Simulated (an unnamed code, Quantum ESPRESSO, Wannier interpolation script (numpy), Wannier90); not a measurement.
# Spin Hall response of PtAu, part 3 of 3

How well does PtAu turn a charge current into a spin current?

Quantum ESPRESSO and Wannier90; PBE, plane waves, spinors with spin–orbit coupling; Wannier interpolation.

So far. Step 8 (Interpolation on dense meshes): The model follows the run's bands within 1.5 eV of the Fermi energy to 12 meV r.m.s. and 73 meV at worst, inside the 50 and 400 meV that were set as limits. Step 8 (Interpolation on dense meshes): On the meshes from coarse to fine the spin Hall component z:xy at 300 K reads 637, 663 and 661 (hbar/e) S/cm. The last step changes it by under 1 %, so at the Fermi energy the sum has settled for this model.

## (9) Spin Hall conductivity by postw90

Level of this step: PBE plane-wave DFT on spinors with spin-orbit coupling, PseudoDojo norm-conserving fully relativistic potentials; Wannier interpolation, rigid bands, intrinsic parts (Wannier90).

postw90 gives one component by its own formula, as a check of size and sign.

Contents of w.win:

```
(the same file with)
berry = true
berry_task = shc
shc_method = qiao
berry_kmesh = 18 18 9
shc_alpha = 1
shc_beta = 2
shc_gamma = 3
kubo_adpt_smr = false
kubo_smr_fixed_en_width = 0.02
fermi_energy_min = 20.0422
fermi_energy_max = 22.0422
fermi_energy_step = 0.1
```

Command:

```
$ OMP_NUM_THREADS=1 mpirun -n 2 postw90.x w > shc.out
```

Output:

```text
[excerpt: banners, tables of k-points and intermediate centres left out]
                                    SYSTEM
                                    ------
                              Lattice Vectors (Ang)
                    a_1     2.799136   0.000000   0.000000
                    a_2    -1.399568   2.424123   0.000000
                    a_3     0.000000   0.000000   4.837343
                   Unit Cell Volume:      32.82354  (Ang^3)
                        Reciprocal-Space Vectors (Ang^-1)
                    b_1     2.244688   1.295971  -0.000000
                    b_2     0.000000   2.591942   0.000000
                    b_3     0.000000  -0.000000   1.298892
 *----------------------------------------------------------------------------*
 |   Site       Fractional Coordinate          Cartesian Coordinate (Ang)     |
 +----------------------------------------------------------------------------+
 | pt   1   0.66667   0.33333   0.00000   |    1.39957   0.80804   0.00000    |
 | au   1   0.00000   0.00000   0.50000   |    0.00000   0.00000   2.41867    |
 *----------------------------------------------------------------------------*
 *-------------------------------- POSTW90 -----------------------------------*
 |  Number of Wannier Functions               :                36             |
 |  Number of electrons per state             :                 1             |
 |  Scissor shift applied to conduction bands :             0.000             |
 |  Number of valence bands                   :       not defined             |
 |  Fermi energy     :      21 steps from   20.042 to   22.042 eV             |
 |  Output verbosity (1=low, 5=high)          :                 1             |
 |  Timing Level (1=low, 5=high)              :                 1             |
[... cut ...]
 +----------------------------------------------------------------------------+
 | Completeness relation is fully satisfied [Eq. (B1), PRB 56, 12847 (1997)]  |
 +----------------------------------------------------------------------------+
 |                  b_k Vectors (Ang^-1) and Weights (Ang^2)                  |
 |                  ----------------------------------------                  |
 |            No.         b_k(x)      b_k(y)      b_k(z)        w_b           |
 |            ---        --------------------------------     --------        |
 +----------------------------------------------------------------------------+
 |                           b_k Directions (Ang^-1)                          |
 |                           -----------------------                          |
 |            No.           x           y           z                         |
 |            ---        --------------------------------                     |
 +----------------------------------------------------------------------------+
 Reading restart information from file w.chk :
 written on   at 20:26:48 ... done
 Reading overlaps from w.mmn in get_AA_R
 Reading spin matrices from w.spn in get_SS_R : Created
 Reading spin matrices from w.spn in get_SHC_R : Created
 Reading overlaps from w.mmn in get_SHC_R
 Properties calculated in module  b e r r y
   * Spin Hall Conductivity
     Qiao's SHC (Phys.Rev.B 98.214402)
     Fermi energy scan
 Calculation started
   k-points       wall      diff
 Interpolation grid: 18 18 9
 Using fixed smearing
       fixed smearing width    0.020 eV
 Output data files related to Spin Hall conductivity:
   * w-shc-fermiscan.dat
 All done: postw90 exiting
```

T = 0 K, mesh [18, 18, 9]. Table of spin Hall conductivity, z:xy by shift of the Fermi energy, zero at the Fermi energy typed for the model:

```
shift of the Fermi energy (eV)  spin Hall conductivity, z:xy ((hbar/e) S/cm)
                        -1.000                                          1543
                        -0.900                                           445
                        -0.800                                           685
                        -0.700                                          1030
                        -0.600                                           938
                        -0.500                                         -1261
                        -0.400                                          -534
                        -0.300                                          1486
                        -0.200                                           938
                        -0.100                                           710
                         0.000                                           185
                         0.100                                           481
                         0.200                                           481
                         0.300                                          -683
                         0.400                                          1416
                         0.500                                          1166
                         0.600                                           766
                         0.700                                          3601
                         0.800                                           152
                         0.900                                          1652
                         1.000                                          -224
```

The scan is centred on the Fermi energy typed for the model. At zero temperature and on this coarse mesh it is a rough check: at zero shift it gives 185, and the dense sum at 300 K gave 661 for this component, at a Fermi energy moved by +205 meV.

## (10) Size in conductance quanta

The volume an atom is 16.41 Å³, and its cube root, d = 2.54 Å, serves as a length scale. One conductance quantum over that length gives (e²/h)/d = 3.874×10⁻⁵ S / 2.54×10⁻⁸ cm = 1525 S/cm. The computed 661 (ħ/e) × S/cm is 0.43 of that. For a sample with a resistivity of 50 μΩ cm (σ = 2×10⁴ S/cm, a value assumed for the example) the spin Hall angle, θ = (2e/ħ) σ_s/σ, would be 2 × 661/20000 = 6.6 %; authors who leave out the factor 2 quote half of that.

## (11) Outcome

- spin Hall conductivity z:xy (spin:current,field) at 300 K: 661 (hbar/e) S/cm
- orbital Hall conductivity z:xy at 300 K, atom-centred L of d and f shells and p of p-block atoms: 1208 (hbar/e) S/cm
- Wannier functions: 36, miss along the path 12 meV r.m.s. near the Fermi energy

**Reading.** The spin Hall conductivity z:xy is 661 (hbar/e) S/cm, a sizeable value. Within ±1.0 eV this spin Hall component is largest in size, about 1054, with the Fermi energy shifted by -0.40 eV; away from zero shift the mesh wasn't checked. The largest component of the tensor is another one, x:zy with -1860 on the last mesh and -1865 on the one before. Along the transition series the intrinsic spin Hall conductivity tends to be negative up to about seven s and d electrons an atom and positive beyond, following the sign of L·S. This crystal has 10, and its sign follows the trend. The curvature is concentrated in small spots (up to 4178 Å² on the map), which is why the sums need dense meshes. The search found 5 touching points with a Chern number within 0.2 eV of the Fermi energy; their charges sum to +1, so the list is not whole. Only the intrinsic part is computed; wherever there are carriers, scattering adds side-jump and skew parts of either sign. The cell comes from a database of computed structures and need not be a phase that has been made.

[Logs and program files are shortened in this print: banners, set-up blocks, solver, clock and traceback lines can be left out without a mark of their own.]

[Logs are printed without paths, hosts, clocks, repeated set-up lines and the standing remarks that a program may print on its own settings, such as how far it seeks lower states.]

[Hosts, paths, dates, database ids (printed as entryN), source tags and the programs' standing remarks are cut or masked in the printed files.]

[Where a cell is said to come from a database of computed structures, the database is the Materials Project.]

[Lattice constants of own cells that a recipe calls measured were typed without a cited source.]

[This study's Quantum ESPRESSO runs used version 7.5.]
